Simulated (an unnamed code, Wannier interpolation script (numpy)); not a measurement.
**LuSe: cost and accuracy of the Hall conductivities**

Aim: repeat the whole chain for LuSe with tighter settings, and see what each step buys.

Program: the unnamed code. Level of theory: PBE, plane waves, spinors with spin–orbit coupling; Wannier interpolation. Results are calculated unless marked as measured.

## (1) The structure

Symmetry: Fm-3m, No. 225, cubic system. The conventional cell has a = 5.576 Å, b = 5.576 Å, c = 5.576 Å, α = 90.00°, β = 90.00°, γ = 90.00°. Nearest to Lu lie 6 Se at 2.79 Å. Se has 6 Lu at 2.79 Å nearest. Farther neighbours and most contacts between anions are not listed.

The cell is taken from the Crystallography Open Database. 

## (2) SCF on spinors, the unnamed code

Without spin–orbit coupling the spin Hall conductivity of a non-magnetic crystal vanishes, so the run uses two-component states. It also sets the energy scale for the windows of the Wannier step. A path through the zone is solved too, as a test for the model.

Contents of input.yaml:

```yaml
crystal:
  lattice:
    - [0.0, 2.788, 2.788]
    - [2.788, 0.0, 2.788]
    - [2.788, 2.788, 0.0]
  atoms:
    - { symbol: Lu, position: [0.0, 0.0, 0.0] }
    - { symbol: Se, position: [0.5, 0.5, 0.5] }
kpoints:
  mp_grid: { grid: [5, 5, 5] }
  band_path:
    path:
      - [0.0, 0.0, 0.0]
      - [0.5, 0.0, 0.5]
      - [0.625, 0.25, 0.625]
      - [0.375, 0.375, 0.75]
      - [0.0, 0.0, 0.0]
      - [0.5, 0.5, 0.5]
    npoints: 15
scf:
  occupations: { method: fermi_dirac, width: 0.05 }
  n_extra_bands: 13
  max_iter: 120
hamiltonian:
  xc: pbe
magnetization:
  noncollinear: true
  spin_orbit: true
output:
  write_bands: true
  eigenvalues: true
checkpoint:
  write: ck
```

Started as:

```
dft run input.yaml --threads 4 --pin off --max-ram 9216MiB --backend cpu --events-out ev --progress --plain --runs-dir out
```

Numbers of over 12 decimals in the logs are rounded to 6 here.

Output:

```text
scf.n_extra_bands = 13 over 41 filled bands (N_el = 41.0): the run solves 54 bands
Engine: dft, x86_64-unknown-linux-gnu
Pseudopotentials: kind: paw_fr
Pseudopotential: Lu, paw_fr, valence charge 25, recommended cutoff 420 eV (normal), Lu.paw#standard-fr
Pseudopotential: Se, paw_fr, valence charge 16, recommended cutoff 420 eV (normal), Se.paw#standard-fr
Functional definition: PBE
[...]
k-point 0: bands = [... 37 lower, 13.4378, 13.4378, 13.4378, 15.9664, 15.9664, 15.9664, 15.9664, 16.1439, ... 9 higher]
  k-point 1: bands = [... 37 lower, 12.1876, 12.3514, 12.3514, 16.2313, 16.2313, 16.7645, 16.7645, 16.8038, ... 9 higher]
  k-point 2: bands = [... 37 lower, 11.1761, 11.2953, 11.2953, 17.2010, 17.2010, 18.4439, 18.4439, 18.4664, ... 9 higher]
  k-point 9: bands = [... 37 lower, 11.1141, 11.2269, 11.2269, 16.4475, 16.4475, 17.9327, 17.9327, 18.5405, ... 9 higher]
[key lines of the parts left out:]
SCF converged after 9 iterations
Magnetization: |M| = 0.0000 μB,  M = (+0.0000, +0.0000, +0.0000) μB
Free energy (F): -20221.870598 eV
Fermi energy:    16.366765 eV
```

Elapsed: 4.9 s, on 4 threads of Intel Xeon Platinum 8488C (Sapphire Rapids), shared host; peak memory 0.64 GiB.

Read from the output:

```yaml
fermi_energy: 16.37 eV
```

The run, held to time reversal, converged; its Fermi energy lies at 16.37 eV on this program's zero.

## (3) Overlaps and projections

The dense sums are done on a tight-binding model made from this coarse mesh. The frozen window covers the Fermi energy, where the model has to be best; the outer window reaches high to give the trial orbitals states to project on.

Trial orbitals: Lu 6s, Lu 5d, Lu 4f, Se 4s and Se 4p (34 spinor functions). The windows are counted from the Fermi energy of the run before: outer to 11.6 eV above it, frozen to 0.2 eV.

input.yaml, the sections that differ from step 2:

```yaml
kpoints:
  mp_grid: { grid: [5, 5, 5] }
checkpoint:
  read: ck
output:
  wannier:
    kmesh: [4, 4, 4]
    projections:
      - { species: Lu, l: s, shell: 6 }
      - { species: Lu, l: d, shell: 5 }
      - { species: Lu, l: f, shell: 4 }
      - { species: Se, l: s, shell: 4 }
      - { species: Se, l: p, shell: 4 }
    seedname: w
    disentanglement: { window: [0.19, 27.98], frozen_window: [0.19, 16.62] }
# crystal, scf, hamiltonian, magnetization: as in step 2
```

Output:

```text
Lu: projections on atomic orbitals take those of the free atom [Kr 4d10] 4f14 5s2 5p6 5d1 6s2, of charge +0.00 (hamiltonian.pseudopotentials.projection_atoms); the dataset's partial waves leave at most 6.8e-7 of an orbital's norm unspanned inside its sphere
[...]
Crystal: 2 atoms, lattice volume = 43.342 Å³
Basis set: ecut = 420 eV, 869 PW (Γ)
[...]
k-point 0: bands = [... 37 lower, 13.4378, 13.4378, 13.4378, 15.9664, 15.9664, 15.9664, 15.9664, 16.1439, ... 9 higher]
  k-point 1: bands = [... 37 lower, 12.1876, 12.3514, 12.3514, 16.2313, 16.2313, 16.7645, 16.7645, 16.8038, ... 9 higher]
  k-point 2: bands = [... 37 lower, 11.1761, 11.2953, 11.2953, 17.2010, 17.2010, 18.4439, 18.4439, 18.4663, ... 9 higher]
  k-point 9: bands = [... 37 lower, 11.1141, 11.2269, 11.2269, 16.4475, 16.4475, 17.9327, 17.9327, 18.5405, ... 9 higher]
[key lines of the parts left out:]
SCF converged after 2 iterations
Magnetization: |M| = 0.0000 μB,  M = (+0.0000, +0.0000, +0.0000) μB
Free energy (F): -20221.870598 eV
Fermi energy:    16.366763 eV
```

It took 5.7 s on 4 threads; peak memory 0.69 GiB; 17 s of CPU time.

The run wrote the overlaps, projections and energies for the next step.

## (4) Interpolation on dense meshes

Now the model is summed over the zone. Several meshes show the convergence; the finer ones use the symmetry of the state to skip equivalent points.

A script picks the subspace from the projections, lowers the spread by a short descent, and takes spin and orbital operators from the orthonormalised projections. Pairs of states closer than 0.02 eV are damped in the spin and orbital sums (the key broadening serves the optics alone). Meshes are rounded to multiples of the Wannier mesh, and the results are averaged over the point group, which imposes its zeros and equalities. The tops of the windows are set anew from the energies on the Wannier mesh. 

Contents of berry.in:

```
seed = w
model = projections
fermi_energy = 16.36677
temperature = 300
threads = 4
electrons = 23
meshes = 24 24 24  52 52 52  80 80 80
reduce_mesh = true
outer_window = 0.19 27.61
frozen_window = 0.19 16.87
subspace_iterations = 15
spread_steps = 150
start = atomic
broadening = 0.1
bands_file = bands.tsv
path = 0 0 0  0.5 0 0.5  0.625 0.25 0.625  0.375 0.375 0.75  0 0 0  0.5 0.5 0.5
check_window = 0.5
```

Started as:

```
python berry.py berry.in
```

Output:

```text
Wannier interpolation of Berry-phase quantities

 bands 62, functions 34, k-points 64 (4 4 4), neighbours 8
 states in the outer window: 36 to 42; frozen: 22 to 30
 subspace: Omega_I = 36.0730 A^2 after 15 iterations; least singular value of the projections 7.60e-04; spread descent 150 steps; share on the trial orbitals 0.9926
 total spread 45.7382 A^2
   n      centre (A)                     spread (A^2)
   1   -0.0074   -0.0046   -0.0008     4.4355
   2    0.0072    0.0048    0.0005     4.4356
   3    0.0000    0.0000    0.0001     1.8495
   4    0.0000    0.0000   -0.0001     1.8495
   5    0.0009    0.0007    0.0028     2.2346
   6   -0.0009   -0.0007   -0.0029     2.2346
[...]
sums are averaged over 96 operations of the point group (48 with time reversal)
 Fermi level of the model for 23 electrons at 300 K: 16.3496 eV (-17 meV from the typed one)

 bands on the path within 0.5 eV of the Fermi level: miss against the run's own, r.m.s. 101.1 meV, largest 497 meV (266 levels)
 model ready after 15 s

 anomalous Hall conductivity at the Fermi level (S/cm)
   mesh            T = 0: yz          zx          xy    |  T: yz          zx          xy       seconds   points summed
   24   24   24          0.0         0.0         0.0  |         0.0         0.0         0.0       9.0     13824
   52   52   52          0.0         0.0         0.0  |         0.0         0.0         0.0       3.7      5376
   80   80   80          0.0         0.0         0.0  |         0.0         0.0         0.0      10.6     16384
 mesh 24 24 24: spin Hall z:xy x:yz y:zx    -200.6    -200.6    -200.6; orbital    -146.6    -146.6    -146.6; Nernst   0.000   0.000   0.000
 mesh 52 52 52: spin Hall z:xy x:yz y:zx    -194.3    -194.3    -194.3; orbital    -153.4    -153.4    -153.4; Nernst   0.000   0.000   0.000
 mesh 80 80 80: spin Hall z:xy x:yz y:zx    -196.3    -196.3    -196.3; orbital    -152.3    -152.3    -152.3; Nernst   0.000   0.000   0.000
 largest part removed by the averaging on the shifted mesh 24 24 24 (noise of model and mesh): ahc 0, shc 13, ohc 12

 at the Fermi level, T = 300 K: states below 23.001, density of states 0.741 /eV a cell
[...]
plasma energies xx yy zz (eV):    7.357    7.357    7.357
[...]
spin Hall conductivity ((hbar/e) S/cm); rows current, columns field
   x         0.0        0.0        0.0
             0.0        0.0     -196.3
             0.0      196.3        0.0
   y         0.0        0.0      196.3
             0.0        0.0        0.0
          -196.3        0.0        0.0
   z         0.0     -196.3        0.0
           196.3        0.0        0.0
             0.0        0.0        0.0
 orbital (atom-centred) Hall conductivity ((hbar/e) S/cm); rows current, columns field
   x         0.0        0.0        0.0
             0.0        0.0     -152.3
             0.0      152.3        0.0
   y         0.0        0.0      152.3
             0.0        0.0        0.0
          -152.3        0.0        0.0
   z         0.0     -152.3        0.0
           152.3        0.0        0.0
             0.0        0.0        0.0
[...]
done after 38 s
```

Elapsed: 39 s, on 4 threads; peak memory 0.34 GiB.

The model misses the run's bands near the Fermi energy by more than 50 meV r.m.s. or 400 meV, so its sums are not taken as properties.

This step gave:

| Item | Value |
| --- | --- |
| least singular value of the projections | 7.60e-4 |
| miss along the path near the Fermi energy, r.m.s. | 0.1011 eV |
| miss along the path near the Fermi energy, largest | 0.4968 eV |

## (5) The state with spin–orbit coupling, the unnamed code

The chain is run anew with the self-consistent mesh raised.

input.yaml, the sections that differ from step 3:

```yaml
kpoints:
  mp_grid: { grid: [7, 7, 7] }
  band_path:
    path:
      - [0.0, 0.0, 0.0]
      - [0.5, 0.0, 0.5]
      - [0.625, 0.25, 0.625]
      - [0.375, 0.375, 0.75]
      - [0.0, 0.0, 0.0]
      - [0.5, 0.5, 0.5]
    npoints: 15
output:
  write_bands: true
  eigenvalues: true
checkpoint:
  write: ck
# crystal, scf, hamiltonian, magnetization: as in step 3
```

Started as:

```
dft run input.yaml --threads 4 --pin off --max-ram 9216MiB --backend cpu --events-out ev --progress --plain --runs-dir out
```

Output:

```text
[...]
Crystal: 2 atoms, lattice volume = 43.342 Å³
Basis set: ecut = 420 eV, 869 PW (Γ)
Bands: 54, of which v1, the nominal top of the filled ones, is band 41 counted from 1 (40 counted from 0)
Symmetry: 48 space group operations + 48 with time reversal
[...]
k-points: 20 of 343
Projection manifold: j_resolved (fully-relativistic pseudo-atomic orbitals)
[...]
k-point 0: bands = [... 37 lower, 13.4454, 13.4454, 13.4454, 15.9677, 15.9677, 15.9677, 15.9677, 16.1452, ... 9 higher]
  k-point 1: bands = [... 37 lower, 12.5799, 12.7660, 12.7660, 16.1365, 16.1365, 16.4199, 16.4199, 16.4897, ... 9 higher]
  k-point 2: bands = [... 37 lower, 11.6785, 11.8095, 11.8095, 16.5108, 16.5108, 17.4277, 17.4277, 17.4443, ... 9 higher]
  k-point 19: bands = [... 37 lower, 10.9428, 11.2626, 11.2626, 16.5792, 16.5792, 17.9209, 17.9209, 18.4273, ... 9 higher]
[key lines of the parts left out:]
SCF converged after 9 iterations
Magnetization: |M| = 0.0000 μB,  M = (+0.0000, +0.0000, +0.0000) μB
Free energy (F): -20221.840094 eV
Fermi energy:    16.358355 eV
```

Wall time 5.7 s (4 threads); peak memory 0.65 GiB.

This step gave:

```
Fermi energy : 16.36 eV
```

The run, held to time reversal, converged; its Fermi energy lies at 16.36 eV on this program's zero.

Against the run before, the free energy moves by 15 meV an atom.

## (6) Wannier functions

The Wannier step is made anew for this run.

Trial orbitals: Lu 6s, Lu 5d, Lu 4f, Se 4s and Se 4p (34 spinor functions). The windows are counted from the Fermi energy of the run before: outer to 11.6 eV above it, frozen to 0.3 eV.

input.yaml, the sections that differ from step 5:

```yaml
kpoints:
  mp_grid: { grid: [7, 7, 7] }
checkpoint:
  read: ck
output:
  wannier:
    kmesh: [4, 4, 4]
    projections:
      - { species: Lu, l: s, shell: 6 }
      - { species: Lu, l: d, shell: 5 }
      - { species: Lu, l: f, shell: 4 }
      - { species: Se, l: s, shell: 4 }
      - { species: Se, l: p, shell: 4 }
    seedname: w
    disentanglement: { window: [0.2, 27.99], frozen_window: [0.2, 16.62] }
# crystal, scf, hamiltonian, magnetization: as in step 5
```

Output:

```text
[...]
Crystal: 2 atoms, lattice volume = 43.342 Å³
Basis set: ecut = 420 eV, 869 PW (Γ)
Bands: 54, of which v1, the nominal top of the filled ones, is band 41 counted from 1 (40 counted from 0)
Symmetry: 48 space group operations + 48 with time reversal
[...]
k-points: 20 of 343
Projection manifold: j_resolved (fully-relativistic pseudo-atomic orbitals)
[...]
k-point 0: bands = [... 37 lower, 13.4454, 13.4454, 13.4454, 15.9677, 15.9677, 15.9677, 15.9677, 16.1452, ... 9 higher]
  k-point 1: bands = [... 37 lower, 12.5799, 12.7660, 12.7660, 16.1365, 16.1365, 16.4199, 16.4199, 16.4897, ... 9 higher]
  k-point 2: bands = [... 37 lower, 11.6785, 11.8095, 11.8095, 16.5108, 16.5108, 17.4277, 17.4277, 17.4443, ... 9 higher]
  k-point 19: bands = [... 37 lower, 10.9428, 11.2626, 11.2626, 16.5792, 16.5792, 17.9209, 17.9209, 18.4273, ... 9 higher]
[key lines of the parts left out:]
SCF converged after 2 iterations
Magnetization: |M| = 0.0000 μB,  M = (+0.0000, +0.0000, +0.0000) μB
Free energy (F): -20221.840094 eV
Fermi energy:    16.358355 eV
```

Wall time 6.3 s (4 threads); peak memory 0.69 GiB; 19 s of CPU time.

The run wrote the overlaps, projections and energies for the next step.

## (7) Interpolation on dense meshes

The script again builds its own model from the overlaps and sums it.

Contents of berry.in:

```
seed = w
model = projections
fermi_energy = 16.35835
temperature = 300
threads = 4
electrons = 23
meshes = 24 24 24  52 52 52  80 80 80
reduce_mesh = true
outer_window = 0.2 27.62
frozen_window = 0.2 16.87
subspace_iterations = 15
spread_steps = 150
start = atomic
broadening = 0.1
bands_file = bands.tsv
path = 0 0 0  0.5 0 0.5  0.625 0.25 0.625  0.375 0.375 0.75  0 0 0  0.5 0.5 0.5
check_window = 0.51
```

Started as:

```
python berry.py berry.in
```

Output:

```text
Wannier interpolation of Berry-phase quantities

 bands 62, functions 34, k-points 64 (4 4 4), neighbours 8
 states in the outer window: 36 to 42; frozen: 22 to 30
 subspace: Omega_I = 36.0743 A^2 after 15 iterations; least singular value of the projections 1.13e-03; spread descent 128 steps; share on the trial orbitals 0.9926
 total spread 45.7729 A^2
   n      centre (A)                     spread (A^2)
   1   -0.0058   -0.0006   -0.0124     4.4294
   2    0.0060    0.0007    0.0129     4.4292
   3    0.0000    0.0000    0.0001     1.8375
   4    0.0000    0.0000   -0.0001     1.8375
   5    0.0003    0.0002    0.0013     2.2346
   6   -0.0003   -0.0002   -0.0013     2.2347
[...]
sums are averaged over 96 operations of the point group (48 with time reversal)
 Fermi level of the model for 23 electrons at 300 K: 16.3520 eV (-6 meV from the typed one)

 bands on the path within 0.51 eV of the Fermi level: miss against the run's own, r.m.s. 103.6 meV, largest 496 meV (268 levels)
 model ready after 13 s

 anomalous Hall conductivity at the Fermi level (S/cm)
   mesh            T = 0: yz          zx          xy    |  T: yz          zx          xy       seconds   points summed
   24   24   24          0.0         0.0         0.0  |         0.0         0.0         0.0       9.0     13824
   52   52   52          0.0         0.0         0.0  |         0.0         0.0         0.0       3.6      5376
   80   80   80          0.0         0.0         0.0  |         0.0         0.0         0.0      10.5     16384
 mesh 24 24 24: spin Hall z:xy x:yz y:zx    -201.3    -201.3    -201.3; orbital    -145.0    -145.0    -145.0; Nernst   0.000   0.000   0.000
 mesh 52 52 52: spin Hall z:xy x:yz y:zx    -195.6    -195.6    -195.6; orbital    -147.3    -147.3    -147.3; Nernst   0.000   0.000   0.000
 mesh 80 80 80: spin Hall z:xy x:yz y:zx    -197.2    -197.2    -197.2; orbital    -146.5    -146.5    -146.5; Nernst   0.000   0.000   0.000
 largest part removed by the averaging on the shifted mesh 24 24 24 (noise of model and mesh): ahc 0, shc 13, ohc 14

 at the Fermi level, T = 300 K: states below 23.001, density of states 0.741 /eV a cell
[...]
plasma energies xx yy zz (eV):    7.357    7.357    7.357
[...]
spin Hall conductivity ((hbar/e) S/cm); rows current, columns field
   x         0.0        0.0        0.0
             0.0        0.0     -197.2
             0.0      197.2        0.0
   y         0.0        0.0      197.2
             0.0        0.0        0.0
          -197.2        0.0        0.0
   z         0.0     -197.2        0.0
           197.2        0.0        0.0
             0.0        0.0        0.0
 orbital (atom-centred) Hall conductivity ((hbar/e) S/cm); rows current, columns field
   x         0.0        0.0        0.0
             0.0        0.0     -146.5
             0.0      146.5        0.0
   y         0.0        0.0      146.5
             0.0        0.0        0.0
          -146.5        0.0        0.0
   z         0.0     -146.5        0.0
           146.5        0.0        0.0
             0.0        0.0        0.0
[...]
done after 36 s
```

It took 37 s on 4 threads; peak memory 0.34 GiB; 1.9 min of CPU time.

The model misses the run's bands near the Fermi energy by more than 50 meV r.m.s. or 400 meV, so its sums are not taken as properties.

Read from the output:

| Property | Result |
| --- | --- |
| least singular value of the projections | 0.001130 |
| miss along the path near the Fermi energy, r.m.s. | 0.1036 eV |
| miss along the path near the Fermi energy, largest | 0.4956 eV |

## (8) The state with spin–orbit coupling, the unnamed code

The chain is run anew with the self-consistent mesh, the Wannier mesh and the top of the frozen window raised together, so their effects aren't told apart.

input.yaml, the sections that differ from step 6:

```yaml
kpoints:
  mp_grid: { grid: [8, 8, 8] }
  band_path:
    path:
      - [0.0, 0.0, 0.0]
      - [0.5, 0.0, 0.5]
      - [0.625, 0.25, 0.625]
      - [0.375, 0.375, 0.75]
      - [0.0, 0.0, 0.0]
      - [0.5, 0.5, 0.5]
    npoints: 15
output:
  write_bands: true
  eigenvalues: true
checkpoint:
  write: ck
# crystal, scf, hamiltonian, magnetization: as in step 6
```

Started as:

```
dft run input.yaml --threads 4 --pin off --max-ram 9216MiB --backend cpu --events-out ev --progress --plain --runs-dir out
```

Output:

```text
[...]
Crystal: 2 atoms, lattice volume = 43.342 Å³
Basis set: ecut = 420 eV, 869 PW (Γ)
Bands: 54, of which v1, the nominal top of the filled ones, is band 41 counted from 1 (40 counted from 0)
Symmetry: 48 space group operations + 48 with time reversal
[...]
k-points: 29 of 512
Projection manifold: j_resolved (fully-relativistic pseudo-atomic orbitals)
[...]
k-point 0: bands = [... 37 lower, 13.4471, 13.4471, 13.4471, 15.9677, 15.9677, 15.9677, 15.9677, 16.1453, ... 9 higher]
  k-point 1: bands = [... 37 lower, 12.7054, 12.8939, 12.8939, 16.1138, 16.1138, 16.3284, 16.3284, 16.4121, ... 9 higher]
  k-point 2: bands = [... 37 lower, 11.8819, 12.0250, 12.0250, 16.3716, 16.3716, 17.1330, 17.1330, 17.1565, ... 9 higher]
  k-point 28: bands = [... 37 lower, 10.9686, 11.0543, 11.0543, 17.1697, 17.1697, 17.3176, 17.3176, 17.9900, ... 9 higher]
[key lines of the parts left out:]
SCF converged after 11 iterations
Magnetization: |M| = 0.0000 μB,  M = (+0.0000, +0.0000, +0.0000) μB
Free energy (F): -20221.837409 eV
Fermi energy:    16.241931 eV
```

Wall time 6.8 s (4 threads); peak memory 0.66 GiB.

Numbers from this step:

```
Fermi energy : 16.24 eV
```

The run, held to time reversal, converged; its Fermi energy lies at 16.24 eV on this program's zero.

Against the run before, the free energy moves by 1.3 meV an atom.

[end of part 1 of 2]

[Logs and program files are shortened in this print: banners, set-up blocks, solver, clock and traceback lines can be left out without a mark of their own.]

[Logs are printed without paths, hosts, clocks, repeated set-up lines and the standing remarks that a program may print on its own settings, such as how far it seeks lower states.]

[Hosts, paths, dates, database ids (printed as entryN), source tags and the programs' standing remarks are cut or masked in the printed files.]

[Where a cell is said to come from a database of computed structures, the database is the Materials Project.]

[Lattice constants of own cells that a recipe calls measured were typed without a cited source.]
